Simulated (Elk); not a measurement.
## LaCoSi: which magnetic order is lowest

Does LaCoSi prefer parallel or opposed moments, or none?

Method: PBE; all-electron APW+lo, Dirac cores, scalar-relativistic bands, in Elk 11.2.3 (patched build).

### 1. The structure

Symmetry: P4/nmm, No. 129, tetragonal system. The conventional cell has a = 4.061 Å, b = 4.061 Å, c = 7.304 Å, α = 90.00°, β = 90.00°, γ = 90.00°. La has 4 Co at 3.01 Å and 5 Si at 3.08 to 3.35 Å nearest. Nearest to Co lie 4 Si at 2.32 Å and 4 Co at 2.87 Å and 4 La at 3.01 Å. Nearest to Si lie 4 Co at 2.32 Å and 5 La at 3.08 to 3.35 Å. Farther neighbours are not listed.

The cell comes from a database of computed structures and need not be the stable phase.

### 2. Run 1 (ferro ++)

The parallel start comes first: it fits the smallest cell, keeps the most symmetry and shows whether parallel moments form.

The last three numbers of an atom's line are a seed field in its sphere. It points against the wanted moment and shrinks by the factor reducebf each loop.

The input, elk.in:

```
tasks
  0

xctype
  20

rgkmax
  7.0

nempty
  8

swidth
  0.002

reducebf
  0.5

epsengy
  1e-05

maxscl
  100

lmaxi
  3

spinpol
  .true.

sppath
  './'

avec
  7.67442470372 0.00000000000 0.00000000000
  0.00000000000 7.67442470372 0.00000000000
  0.00000000000 0.00000000000 13.80308569512

atoms
  3
  'La.in'
  2
  0.0000000000 0.5000000000 0.3048198100   0.000000 0.000000 0.000000
  0.5000000000 0.0000000000 0.6951801900   0.000000 0.000000 0.000000
  'Co.in'
  2
  0.0000000000 0.0000000000 0.0000000000   0.000000 0.000000 -0.150000
  0.5000000000 0.5000000000 0.0000000000   0.000000 0.000000 -0.150000
  'Si.in'
  2
  0.0000000000 0.5000000000 0.8459980400   0.000000 0.000000 0.000000
  0.5000000000 0.0000000000 0.1540019600   0.000000 0.000000 0.000000

ngridk
  6 6 6
```

On the command line:

```console
$ OMP_NUM_THREADS=4 elk
```

Numbers of over 12 decimals in the logs are rounded to 6 here.

The program printed:

```text
Warning(init1): few empty states an atom for a second variation :    8.000000000
 they are its basis, with spin, DFT+U, afieldc (12 by default), in Hartree-Fock and RDMFT; 30 and more for pressures
Warning(gndstate): core states of species 1 leak from the muffin-tin :   0.2205193323E-03
Warning(gndstate): core states of species 2 leak from the muffin-tin :   0.9811276288E-03
Warning(gndstate): core states of species 3 leak from the muffin-tin :   0.2568625209E-02

--- INFO.OUT ---
┌─────────────────────────┐
│ Elk code version 11.2.3 │
└─────────────────────────┘

All units are atomic (Hartree, Bohr, etc.)

┌─────────────────────────────────────────────────┐
│ Ground-state run starting from atomic densities │
└─────────────────────────────────────────────────┘

Lattice vectors :
   7.674424704       0.000000000       0.000000000
   0.000000000       7.674424704       0.000000000
   0.000000000       0.000000000       13.80308570

Reciprocal lattice vectors :
  0.8187174348       0.000000000       0.000000000
   0.000000000      0.8187174348       0.000000000
   0.000000000       0.000000000      0.4552014996

Unit cell volume      :    812.9575021
Brillouin zone volume :   0.3051207631

Muffin-tin inner radius fraction :   0.1000000000E-01

Nuclei treated as point charges

Species : 1 (La)
 parameters loaded from : La.in
 name : lanthanum
 nuclear charge    :   -57.00000000
 electronic charge :    57.00000000
 atomic mass :    253209.2366
 muffin-tin radius :    2.800000000
 number of radial points in muffin-tin :   1393
 inner part over the whole radius :   0.9924947902E-02
 number on inner part of muffin-tin    :    996
 approximate nuclear radius :   0.9226798129E-04
 number of mesh points to nuclear radius :    505
 atomic positions (lattice), magnetic fields (Cartesian) :
  1 :   0.25000000  0.25000000  0.30481981    0.00000000  0.00000000  0.00000000
  2 :  -0.25000000 -0.25000000 -0.30481981    0.00000000  0.00000000  0.00000000

Species : 2 (Co)
 parameters loaded from : Co.in
 name : cobalt
 nuclear charge    :   -27.00000000
 electronic charge :    27.00000000
 atomic mass :    107428.6517
 muffin-tin radius :    2.262606570
 number of radial points in muffin-tin :    993
 inner part over the whole radius :   0.9857970795E-02
 number on inner part of muffin-tin    :    699
 approximate nuclear radius :   0.7243775530E-04
 number of mesh points to nuclear radius :    334
 atomic positions (lattice), magnetic fields (Cartesian) :
  1 :   0.25000000 -0.25000000  0.00000000    0.00000000  0.00000000 -0.15000000
  2 :  -0.25000000  0.25000000  0.00000000    0.00000000  0.00000000 -0.15000000

Species : 3 (Si)
 parameters loaded from : Si.in
 name : silicon
 nuclear charge    :   -14.00000000
 electronic charge :    14.00000000
 atomic mass :    51196.73458
 muffin-tin radius :    2.074056022
 number of radial points in muffin-tin :    793
 inner part over the whole radius :   0.9886852211E-02
 number on inner part of muffin-tin    :    552
 approximate nuclear radius :   0.5963282101E-04
 number of mesh points to nuclear radius :    247
 atomic positions (lattice), magnetic fields (Cartesian) :
  1 :   0.25000000  0.25000000 -0.15400196    0.00000000  0.00000000  0.00000000
  2 :  -0.25000000 -0.25000000  0.15400196    0.00000000  0.00000000  0.00000000

Total number of atoms per unit cell :    6
Total muffin-tin volume :    355.6881563
 ratio of muffin-tin to unit cell volume :   0.4375236779

Spin treatment :
 spin-polarised
 global magnetic field (Cartesian) :    0.000000000       0.000000000       0.000000000
 collinear magnetisation in z-direction

Number of Bravais lattice symmetries :   16
Number of crystal symmetries         :   16
Crystal has inversion symmetry
Real symmetric eigensolver will be used

k-point grid :      6     6     6
k-point offset :    0.000000000       0.000000000       0.000000000
k-point set is reduced with full crystal symmetry group
Total number of k-points :       40

Muffin-tin radius times maximum |G+k| :    7.000000000
 using average radius
Maximum |G+k| for APW functions       :    2.942551890
Maximum (1/2)|G+k|²                   :    4.329305814
Maximum |G| for potential and density :    12.00000000
Constant for pseudocharge density :    8
 order of it for each species :   15  15  15
 order of it for pair densities of each species (exact exchange by exxq0 0: 15) :   14   8   6
Radial integration step length :    1

G-vector grid sizes :     30    30    54
Number of G-vectors :    23773

Maximum angular momentum used for
 APW functions            :    8
 outer part of muffin-tin :    6
 inner part of muffin-tin :    3

Total nuclear charge    :   -196.0000000
Total core charge       :    136.0000000
Total valence charge    :    60.00000000
Total excess charge     :    0.000000000
Total electronic charge :    196.0000000

Effective Wigner radius, rₛ :   0.9967227877

Number of empty states         :     48
Total number of valence states :    158
Total number of core states    :    136

Third-order local-orbitals added for an l without core states : T
Total number of local-orbitals :     78

Exchange-correlation functional :     20     0     0
 Perdew-Burke-Ernzerhof, Phys. Rev. Lett. 77, 3865 (1996)
 gradient requirement :    1
 generalised gradient approximation (GGA)

Smearing type :    3
 Fermi-Dirac
Smearing width :   0.2000000000E-02
Effective electronic temperature (K) :    631.5500496

Mixing type :    3
 Broyden mixing, J. Phys. A: Math. Gen. 17, L317 (1984)

Kohn-Sham potential initialised from atomic data

┌──────────────────────────────┐
│ Self-consistent loop started │
└──────────────────────────────┘

┌─────────────────┐
│ Loop number : 1 │
└─────────────────┘

Energies :
 Fermi                       :     0.179937
 sum of occupied eigenvalues :     -12426.307835751
 electron kinetic            :      21605.424565683
 core electron kinetic       :      21209.263135938
 Coulomb                     :     -41399.032093539
 Coulomb potential           :     -33235.636392158
 nuclear-nuclear             :     -2021.6898238667
 electron-nuclear            :     -45562.462989740
 Hartree                     :      6185.1207200671
 Madelung                    :     -24781.213897460
 xc potential                :     -795.97848243402
 xc effective B-field        :    -0.48148466759991E-01
 external B-field            :      0.000000
 exchange                    :     -561.01912373109
 correlation                 :     -9.978861
 electron entropic           :    -0.19055256641585E-02
 total energy                :     -20364.607418362
 (external B-field energy excluded from total)

Density of states at Fermi energy :    147.6714764
[...]
Coulomb potential           :     -33238.237805665
 nuclear-nuclear             :     -2021.6898238667
 electron-nuclear            :     -45557.278900660
 Hartree                     :      6181.2185521485
 Madelung                    :     -24778.631269546
 xc potential                :     -793.98453277001
 xc effective B-field        :    -0.54415671425091E-01
 external B-field            :      0.000000
 exchange                    :     -560.83140509491
 correlation                 :     -9.977286
 electron entropic           :    -0.17378301885264E-02
 total energy                :     -20362.037675699
 (external B-field energy excluded from total)

Density of states at Fermi energy :    135.1357818
 (states/Hartree/unit cell)

Estimated indirect band gap :   0.1421507778E-03
 from k-point 4 to k-point 37
Estimated direct band gap   :   0.2439828050E-02
 at k-point 6

Charges :
 core                        :    136.0000000
 valence                     :    60.00000000
 interstitial                :    9.617086078
 muffin-tins (core leakage)
  species : 1 (La)
   atom 1                    :    54.31232694     (  0.2275389039E-03)
   atom 2                    :    54.31232694     (  0.2275389039E-03)
  species : 2 (Co)
   atom 1                    :    26.80357927     (  0.9988004132E-03)
   atom 2                    :    26.80357927     (  0.9988004132E-03)
  species : 3 (Si)
   atom 1                    :    12.07555075     (  0.2673659299E-02)
   atom 2                    :    12.07555075     (  0.2673659299E-02)
 total in muffin-tins        :    186.3829139
 total calculated charge     :    195.9917883
 total charge                :    196.0000000
 error                       :   0.8211749394E-02

Moments :
 interstitial                :  -0.3583954477E-01
 muffin-tins
  species : 1 (La)
   atom 1                    :  -0.7452978856E-02
   atom 2                    :  -0.7452978856E-02
  species : 2 (Co)
   atom 1                    :    1.085324203
   atom 2                    :    1.085324203
  species : 3 (Si)
   atom 1                    :  -0.9317882401E-03
   atom 2                    :  -0.9317882401E-03
 total in muffin-tins        :    2.153878872
 total moment                :    2.118039327

RMS change in Kohn-Sham potential (target) :    3.266544040     (  0.1000000000E-05)
Absolute change in total energy (target)   :    2.569742663     (  0.1000000000E-04)

[... loops 3 to 23 left out ...]

┌──────────────────┐
│ Loop number : 24 │
└──────────────────┘

Energies :
 Fermi                       :     0.324678
 sum of occupied eigenvalues :     -12402.219489353
 electron kinetic            :      21597.559123115
 core electron kinetic       :      21208.358507007
 Coulomb                     :     -41390.423147623
 Coulomb potential           :     -33257.355182591
 nuclear-nuclear             :     -2021.6898238667
 electron-nuclear            :     -45523.314333909
 Hartree                     :      6154.5810101528
 Madelung                    :     -24761.745556328
 xc potential                :     -742.41084768166
 xc effective B-field        :    -0.12582082346213E-01
 external B-field            :      0.000000
 exchange                    :     -559.63371339262
 correlation                 :     -9.972540
 electron entropic           :    -0.11411416040857E-02
 total energy                :     -20362.471419195
 (external B-field energy excluded from total)

Density of states at Fermi energy :    87.12985238
 (states/Hartree/unit cell)

Estimated indirect band gap :   0.1001168296E-02
 from k-point 5 to k-point 5
Estimated direct band gap   :   0.1001168296E-02
 at k-point 5

Charges :
 core                        :    136.0000000
 valence                     :    60.00000000
 interstitial                :    10.49781014
 muffin-tins (core leakage)
  species : 1 (La)
   atom 1                    :    54.68255478     (  0.2205193289E-03)
   atom 2                    :    54.68255478     (  0.2205193289E-03)
  species : 2 (Co)
   atom 1                    :    26.07819952     (  0.9811276329E-03)
   atom 2                    :    26.07819952     (  0.9811276329E-03)
  species : 3 (Si)
   atom 1                    :    11.99034063     (  0.2568625215E-02)
   atom 2                    :    11.99034063     (  0.2568625215E-02)
 total in muffin-tins        :    185.5021899
 total calculated charge     :    195.9922259
 total charge                :    196.0000000
 error                       :   0.7774110708E-02

Moments :
 interstitial                :  -0.1026778268
 muffin-tins
  species : 1 (La)
   atom 1                    :  -0.2412168756E-01
   atom 2                    :  -0.2412168756E-01
  species : 2 (Co)
   atom 1                    :   0.4232450879
   atom 2                    :   0.4232450879
  species : 3 (Si)
   atom 1                    :  -0.8546295353E-02
   atom 2                    :  -0.8546295353E-02
 total in muffin-tins        :   0.7811542099
 total moment                :   0.6784763831

RMS change in Kohn-Sham potential (target) :   0.3187272396E-06 (  0.1000000000E-05)
Absolute change in total energy (target)   :   0.1217587851E-05 (  0.1000000000E-04)

Convergence targets achieved

┌──────────────────┐
│ Loop number : 25 │
└──────────────────┘

Energies :
 Fermi                       :     0.324678
 sum of occupied eigenvalues :     -12402.219485958
 electron kinetic            :      21597.559140942
 core electron kinetic       :      21208.358508464
 Coulomb                     :     -41390.423165370
 Coulomb potential           :     -33257.355155665
 nuclear-nuclear             :     -2021.6898238667
 electron-nuclear            :     -45523.314396137
 Hartree                     :      6154.5810546331
 Madelung                    :     -24761.745587538
 xc potential                :     -742.41088848740
 xc effective B-field        :    -0.12582693343207E-01
 external B-field            :      0.000000
 exchange                    :     -559.63371586448
 correlation                 :     -9.972540
 electron entropic           :    -0.11411466365684E-02
 total energy                :     -20362.471421578
 (external B-field energy excluded from total)

Density of states at Fermi energy :    87.13022772
 (states/Hartree/unit cell)

Estimated indirect band gap :   0.1000986741E-02
 from k-point 5 to k-point 5
Estimated direct band gap   :   0.1000986741E-02
 at k-point 5

Charges :
 core                        :    136.0000000
 valence                     :    60.00000000
 interstitial                :    10.49780870
 muffin-tins (core leakage)
  species : 1 (La)
   atom 1                    :    54.68255427     (  0.2205193323E-03)
   atom 2                    :    54.68255427     (  0.2205193323E-03)
  species : 2 (Co)
   atom 1                    :    26.07820064     (  0.9811276288E-03)
   atom 2                    :    26.07820064     (  0.9811276288E-03)
  species : 3 (Si)
   atom 1                    :    11.99034074     (  0.2568625209E-02)
   atom 2                    :    11.99034074     (  0.2568625209E-02)
 total in muffin-tins        :    185.5021913
 total calculated charge     :    195.9922259
 total charge                :    196.0000000
 error                       :   0.7774110876E-02

Moments :
 interstitial                :  -0.1026808244
 muffin-tins
  species : 1 (La)
   atom 1                    :  -0.2412267041E-01
   atom 2                    :  -0.2412267041E-01
  species : 2 (Co)
   atom 1                    :   0.4232569559
   atom 2                    :   0.4232569559
  species : 3 (Si)
   atom 1                    :  -0.8548563639E-02
   atom 2                    :  -0.8548563639E-02
 total in muffin-tins        :   0.7811714437
 total moment                :   0.6784906193

┌──────────────────────────────┐
│ Self-consistent loop stopped │
└──────────────────────────────┘

Warning : core states of species 1 leak from the muffin-tin :   0.2205193323E-03

Warning : core states of species 2 leak from the muffin-tin :   0.9811276288E-03

Warning : core states of species 3 leak from the muffin-tin :   0.2568625209E-02

Wrote STATE.OUT
```

Elapsed: 6.3 min, on 4 threads of Arm Neoverse V1, shared host; peak memory 0.57 GiB; 25 min of CPU time.

Spin moment in the muffin-tin sphere by atom:

```csv
atom,spin moment in the muffin-tin sphere (μB)
La1,-0.024
La2,-0.024
Co3,0.423
Co4,0.423
Si5,-0.009
Si6,-0.009
```

Numbers from this step:

```
density of states at the Fermi level : 3.202 states/eV/cell
moment between the spheres           : -0.1027 μB
magnetization                        : 0.6785 μB
final state                          : ferromagnetic
```

After 25 cycles the largest moment stands at 0.423 μB.

[end of part 1 of 3]

[Logs and program files are shortened in this print: banners, set-up blocks, solver, clock and traceback lines can be left out without a mark of their own.]

[Logs are printed without paths, hosts, clocks, repeated set-up lines and the standing remarks that a program may print on its own settings, such as how far it seeks lower states.]

[Hosts, paths, dates, database ids (printed as entryN), source tags and the programs' standing remarks are cut or masked in the printed files.]

[Where a cell is said to come from a database of computed structures, the database is the Materials Project.]
